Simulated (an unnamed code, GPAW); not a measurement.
## Energy-loss spectra of CdBr2 (model structure) at finite momentum

What would EELS show for CdBr2 (model structure) at finite q? The structure is a model built here, which may or may not match a known phase. The cell is first relaxed with the unnamed code.

Program: GPAW 26.7.0. Level of theory: DFT, revPBE, plane-wave PAW (GPAW data sets), scalar-relativistic, RPA, finite momentum transfer. Results are calculated unless marked as measured.

### Step 1. The starting structure

The cell holds 3 atoms: 1 Cd and 2 Br. Its edges and angles: a = 3.998 Å, b = 3.998 Å, c = 30.090 Å, α = 90.0°, β = 90.0°, γ = 60.0°. All I replaced by Br in a single layer of CdI2. Vacuum lies along c. The height across the vacuum is the one that the program set for its solve, not the one typed.

### Step 2. Relaxation

Spectra hang on bond lengths, so the cell is first brought to its minimum.

This step: DFT, revPBE, plane-wave PAW, default files, scalar-relativistic, relaxation (unnamed code).

Contents of input.yaml:

```yaml
crystal:
  lattice:
    - [3.9982879413, 0.0, 0.0]
    - [1.9991439707, 3.4626189288, 0.0]
    - [0.0, 0.0, 19.42214369]
  atoms:
    - { symbol: Cd, position: [0.0, 0.0, 0.5] }
    - { symbol: Br, position: [0.6666666667, 0.6666666667, 0.41904076] }
    - { symbol: Br, position: [0.3333333333, 0.3333333333, 0.58095924] }
  periodic: [true, true, false]
kpoints:
  mp_grid: { grid: [7, 7, 1] }
scf:
  occupations: { method: fermi_dirac, width: 0.05 }
hamiltonian:
  xc: revpbe
output:
  forces: true
  stress: true
relax:
  f_tol: 0.02
  max_steps: 50
  cell: {}
```

The run is started by

```bash
$ dft run input.yaml --threads 1 --pin off --max-ram 4096MiB --backend cpu --events-out ev --progress --plain --runs-dir out
```

Numbers of over 12 decimals in the logs are rounded to 6 here.

Log:

```text
[...]
F+E_penalty+E_count = -13838.39134347 eV   max|allowed force component| = 1.417e-3 eV/Å   (the final SCF, on the basis selected at the relaxed cell)
  cell:  # Å, volume = 444.2795 Å³
    - [4.129092, -2.9811832973143956e-11, 0]
    - [2.064546, 3.575898, 0]
    - [0, 0, 30.089608]
  atoms:
    - { symbol: Cd, position: [0, 0, 0.322738] }
    - { symbol: Br, position: [0.666667, 0.666667, 0.270637] }
    - { symbol: Br, position: [0.333333, 0.333333, 0.374839] }
[key lines of the parts left out:]
SCF converged after 6 iterations
Free energy (F): -13838.391343 eV
Fermi energy:    -5.622673 eV
P = ½ c Tr σ = -0.0051 N/m
```

Elapsed: 19 s, on 1 thread of Arm Neoverse V2, shared host; peak memory 0.54 GiB.

With the open boundary the program solves in a cell lengthened to 30.1 Å along the normal; volumes below are of that cell.

Step by step:

```csv
step,energy less that of the first step (eV),largest force component (eV/Å),volume (Å³)
1,0.0000,0.2953,416.58
2,-0.0293,0.1864,427.57
3,-0.0442,0.0487,435.38
4,-0.0475,0.0062,443.15
5,-0.0475,0.0013,444.28
6*,-0.0483,0.0014,444.28
```

Relaxation steps marked * repeat the geometry before them on a plane-wave basis chosen anew for their cell, so energy and pressure can jump there.

The run keeps the 12 symmetry operations that it works with, so distortions that break them were not tested.

```csv
cell as run,before,after,change
a (Å),3.998,4.129,+3.3 %
b (Å),3.998,4.129,+3.3 %
```

Final coordinates:

```cif
data_structure
_symmetry_space_group_name_H-M 'P 1'
_symmetry_Int_Tables_number 1
_cell_length_a 4.1291
_cell_length_b 4.1291
_cell_length_c 30.0896
_cell_angle_alpha 90.000
_cell_angle_beta 90.000
_cell_angle_gamma 60.000
_cell_volume 444.28
loop_
_atom_site_label
_atom_site_type_symbol
_atom_site_fract_x
_atom_site_fract_y
_atom_site_fract_z
_atom_site_occupancy
Cd1 Cd 0.00000 0.00000 0.32274 1
Br2 Br 0.66667 0.66667 0.27064 1
Br3 Br 0.33333 0.33333 0.37484 1
```

The relaxation ends with a largest force component of 0.0014 eV/Å.

### Step 3. Ground state

First the ground state: is it a metal or has it a gap?

This step: DFT, revPBE, plane-wave PAW (GPAW data sets), scalar-relativistic, ground state (GPAW 26.7.0).

The cell differs from the one that the last finished run ended in (c 30.090 → 19.422 Å).

Contents of gs.py:

```python
from ase import Atoms
from ase.dft.bandgap import bandgap
from gpaw import GPAW, PW, FermiDirac

atoms = Atoms(['Cd', 'Br', 'Br'],
              cell=[[4.129091754792, 0.000000000000, 0.000000000000],
                    [2.064545877396, 3.575898354207, 0.000000000000],
                    [0.000000000000, 0.000000000000, 19.422143690000]],
              scaled_positions=[[0.000000000000, 0.000000000000, 0.500000000000],
                                [0.666666666667, 0.666666666667, 0.419282802300],
                                [0.333333333333, 0.333333333333, 0.580717197700]],
              pbc=[True, True, False])
atoms.calc = GPAW(mode=PW(450), xc='revPBE', kpts={'size': (6, 6, 1), 'gamma': True},
                  occupations=FermiDirac(0.05), maxiter=150, txt='gs.txt')
print('energy (eV)', atoms.get_potential_energy())
print('Fermi level (eV)', atoms.calc.get_fermi_level())
print('valence electrons', atoms.calc.get_number_of_electrons())
print('gap (eV)', bandgap(atoms.calc, output=None)[0])
print('direct gap (eV)', bandgap(atoms.calc, direct=True, output=None)[0])
atoms.calc.write('gs.gpw')
```

The run is started by

```bash
$ OMP_NUM_THREADS=1 python gs.py
```

Log:

```text
__  _  _
 | _ |_)|_||  |
 |__||  | ||/\| - 26.7.0

Versions:
  Python: 3.12.14
  ASE:    3.29.0
  Numpy:  2.5.5
  Scipy:  1.18.1
  Libxc:  7.0.0

Input parameters:
  mode=PW(ecut=450.000000),
  kpts=MonkhorstPack(size=(6, 6, 1), gamma=True),
  maxiter=150,
  occupations=Occupations(name='fermi-dirac', width=0.05, fixmagmom=False),
  xc=XC(name='revPBE')

Diagonalizing LCAO Hamiltonian
Converting LCAO to pw mode

[...]
|         15 |         3.441 |     0.000 |
|         16 |         3.441 |     0.000 |

Gap: 3.232 eV
Transition (v -> c):
  (s=0, k=1, n=12, [0.17, 0.17, 0.00]) -> (s=0, k=0, n=13, [0.00, 0.00, 0.00])
Direct/indirect transitions are different
Direct gap: 3.234 eV
Transition at: (s=0, k=0, n=12, [0.00, 0.00, 0.00])
vacuum-level: 2.671  # V

--- standard output ---
energy (eV) -6.088118
Fermi level (eV) -2.720981
valence electrons 26.0
gap (eV) 3.232128
direct gap (eV) 3.233684
[key lines of the parts left out:]
Converged in 9 steps
Free energy:      -6.088118
dipole moment: (-20.132521, -11.623517, -0.000075)  # |e|*Ang
```

Read-outs, printed or worked out from the files:

| Quantity | Value |
| --- | --- |
| energy | -6.088 eV |
| Fermi energy | -2.721 eV |
| gap on the k-mesh | 3.232 eV |
| direct gap on the mesh | 3.234 eV |
| electrons | 26 |

There is a gap, 3.23 eV on this mesh (points off the mesh can give less).

### Step 4. Bands for the response

At the fixed density, many empty bands are solved on the mesh of the response, since the spectrum sums over them.

This step: DFT, revPBE, plane-wave PAW (GPAW data sets), scalar-relativistic, bands at fixed density (GPAW 26.7.0).

Contents of nscf.py:

```python
from ase.dft.bandgap import bandgap
from gpaw import GPAW, FermiDirac

calc = GPAW('gs.gpw').fixed_density(kpts={'size': (18, 18, 1), 'gamma': True}, nbands=63, convergence={'bands': 57},
                                    occupations=FermiDirac(0.001), txt='nscf.txt')
print('gap (eV)', bandgap(calc, output=None)[0])
print('direct gap (eV)', bandgap(calc, direct=True, output=None)[0])
print('top band over the Fermi level (eV)', min(calc.get_eigenvalues(kpt=k)[56] for k in range(len(calc.get_ibz_k_points()))) - calc.get_fermi_level())
calc.write('full.gpw', mode='all')
```

The run is started by

```bash
$ OMP_NUM_THREADS=1 python nscf.py
```

Log:

```text
Diagonalizing LCAO Hamiltonian
Converting LCAO to pw mode
convergence criteria:
- Maximum integral of absolute [eigenst]ate change: 4e-08 eV^2 / valence electron
maximum number of iterations: 150

SCF iterations
|iter     |      energy | eigst |  dens |
|iter:   1||             | +3.59 |       |
|iter:   2||             | +2.18 |       |
|iter:   3||             | +1.18 |       |
[...]
|iter:  12||             | -6.49 |       |
|iter:  13||             | -6.97 |       |
|iter:  14||             | -7.53c|       |
SCF steps: 14
  __  _  _
 | _ |_)|_||  |
 |__||  | ||/\| - 26.7.0

Versions:
  Python: 3.12.14
  ASE:    3.29.0
  Numpy:  2.5.5
  Scipy:  1.18.1
  Libxc:  7.0.0

Input parameters:
  mode=PW(ecut=450.000000),
  convergence={'bands': 57},
  gpts=array([21, 21, 96]),
  kpts=MonkhorstPack(size=(18, 18, 1), gamma=True),
  maxiter=150,
  nbands=63,
  occupations=Occupations(name='fermi-dirac', width=0.001, fixmagmom=False),
  parallel={},
  xc=XC(name='revPBE')

--- standard output ---
gap (eV) 3.228839
direct gap (eV) 3.233684
top band over the Fermi level (eV) 17.879686
```

This step gave:

| Quantity | Value |
| --- | --- |
| gap on the k-mesh | 3.229 eV |

### Step 5. Loss at finite momentum

The inverse dielectric function at finite momentum is what electrons and inelastic X-rays measure.

This step: DFT, revPBE, plane-wave PAW (GPAW data sets), scalar-relativistic, RPA, finite momentum transfer (GPAW 26.7.0).

Contents of eels.py:

```python
import numpy as np
from gpaw.response.df import DielectricFunction

df = DielectricFunction('full.gpw', frequencies={'type': 'nonlinear', 'domega0': 0.03, 'omega2': 8},
                        ecut=50,
                        eta=0.05,
                        nbands=57,
                        truncation='2D',
                        txt='df.txt')
for i, q_c in enumerate([[0.0000000000, 0.0555555556, 0.0000000000], [0.0000000000, 0.1666666667, 0.0000000000], [0.0000000000, 0.3333333333, 0.0000000000], [0.0000000000, 0.5000000000, 0.0000000000], [0.0000000000, 0.7777777778, 0.0000000000], [0.0000000000, 1.0000000000, 0.0000000000]]):
    df.get_eels_spectrum(xc='RPA', q_c=np.array(q_c), filename=f'eels_{i}.csv')
```

The run is started by

```bash
$ OMP_NUM_THREADS=1 python eels.py
```

Log:

```text
Using integrator: PointIntegrator
NonLinearFrequencyDescriptor(from 0.000 to 35.271 eV, 417 points)
Nonperiodic BCs:  [False False  True]
Using integrator: PointIntegrator
NonLinearFrequencyDescriptor(from 0.000 to 35.271 eV, 417 points)
Nonperiodic BCs:  [False False  True]

Calculating chi0 body with:
    Ground state adapter containing:
    Number of spins: 1
    Number of kpoints: 324
    Number of irreducible kpoints: 37
    Number of completely occupied states: 13
    Number of partially occupied states: 13

    Linear response parametrization:
    q_c: [0.0, 0.0555555556, 0.0]
    Number of frequency points: 417
    Planewave cutoff: 50.0
    Number of bands: 57
    Number of planewaves: 243
    Broadening (eta): 0.05

Integrating chi0 body.

Symmetries of q_c:
    Direct symmetries (Uq -> q): 2
    Indirect symmetries (TUq -> q): 0
In total 2 allowed symmetries.

171 groups of equivalent kpoints. 47.222222% reduction.

Integral kind: spectral function
```

Read-outs, printed or worked out from the files:

* centre of weight of the strongest loss peak in the window: 6.887 eV

The loss function −Im 1/ε(q,E) has structure finer than the step of the table below, so its rows give means over 0.5 eV, whole bins alone (the curve runs from 0 to 17.8 eV). Peaks (eV: height): q = 0.10 Å⁻¹ 6.82: 1.30, 9.02: 0.943, 10.66: 0.888, 15.44: 0.546; q = 0.29 Å⁻¹ 7.15: 0.494, 12.10: 0.510, 13.51: 0.500, 15.54: 0.478; q = 0.59 Å⁻¹ 11.56: 0.311, 12.26: 0.306, 14.13: 0.317, 16.23: 0.335; q = 0.88 Å⁻¹ 10.74: 0.196, 11.79: 0.230, 15.54: 0.213, 17.39: 0.217; q = 1.37 Å⁻¹ 7.79: 0.0747, 11.40: 0.172, 15.63: 0.155, 17.50: 0.139.

The momentum lies along (0.00, 1.00, 0.00); shown as far as the bands summed reach, 18 eV; for a sheet the height is as the program scales it. The loss function −Im 1/ε(q,E) by energy loss; means over each step:

```csv
energy loss (eV),q = 0.10 Å⁻¹,q = 0.29 Å⁻¹,q = 0.59 Å⁻¹,q = 0.88 Å⁻¹,q = 1.37 Å⁻¹
0.5,4.3e-4,1.9e-4,1.1e-4,7.5e-5,4.1e-5
1.0,8.9e-4,3.9e-4,2.3e-4,1.5e-4,8.5e-5
1.5,0.00145,6.3e-4,3.6e-4,2.5e-4,1.3e-4
2.0,0.00221,9.3e-4,5.3e-4,3.6e-4,1.9e-4
2.5,0.00344,0.00137,7.6e-4,5.2e-4,2.8e-4
3.0,0.00689,0.00227,0.00115,8.1e-4,4.2e-4
3.5,0.0552,0.0123,0.00308,0.00306,0.00155
4.0,0.164,0.0470,0.0114,0.00766,0.00710
4.5,0.165,0.0862,0.0515,0.0266,0.0174
5.0,0.288,0.0870,0.0986,0.0789,0.0133
5.5,0.380,0.152,0.0648,0.0506,0.0265
6.0,0.319,0.142,0.107,0.0347,0.0126
6.5,0.639,0.142,0.0888,0.0721,0.0224
7.0,0.918,0.335,0.0796,0.0578,0.0314
7.5,0.556,0.281,0.116,0.0668,0.0464
8.0,0.517,0.263,0.158,0.0700,0.0584
8.5,0.543,0.232,0.126,0.0848,0.0428
9.0,0.806,0.351,0.185,0.113,0.0599
9.5,0.663,0.429,0.242,0.128,0.0765
10.0,0.623,0.329,0.228,0.162,0.0752
10.5,0.839,0.403,0.208,0.163,0.0766
11.0,0.669,0.417,0.211,0.166,0.138
11.5,0.589,0.402,0.274,0.188,0.152
12.0,0.669,0.466,0.272,0.211,0.136
12.5,0.521,0.445,0.272,0.177,0.103
13.0,0.480,0.392,0.246,0.171,0.105
13.5,0.503,0.474,0.287,0.180,0.108
14.0,0.427,0.441,0.304,0.182,0.105
14.5,0.379,0.367,0.264,0.167,0.0971
15.0,0.423,0.340,0.236,0.166,0.109
15.5,0.497,0.447,0.285,0.200,0.144
16.0,0.363,0.442,0.308,0.200,0.136
16.5,0.283,0.392,0.309,0.190,0.121
17.0,0.203,0.298,0.282,0.190,0.126
17.5,0.210,0.251,0.243,0.202,0.131
```

### Step 6. Summary of results

* centre of weight of the strongest loss peak in the window (loss at finite momentum, q = 0.10 per Å): 6.89 eV

In words: At q = 0.10 Å⁻¹ the loss function has distinct maxima near 6.8 eV, 9.1 eV, 10.7 eV and 12.0 eV. Heights and fine structure depend on the k-mesh and the broadening typed. The window ends at 18 eV, and stronger loss can lie above it. Excitons are missing, and the revPBE gap sets the onset of loss too low as a rule.

[Machine, clock and banner lines and Python warnings are left out of the logs.]

[Logs are printed without paths, hosts, clocks, repeated set-up lines and the standing remarks that a program may print on its own settings, such as how far it seeks lower states.]

[Hosts, paths, dates, database ids (printed as entryN), source tags and the programs' standing remarks are cut or masked in the printed files.]
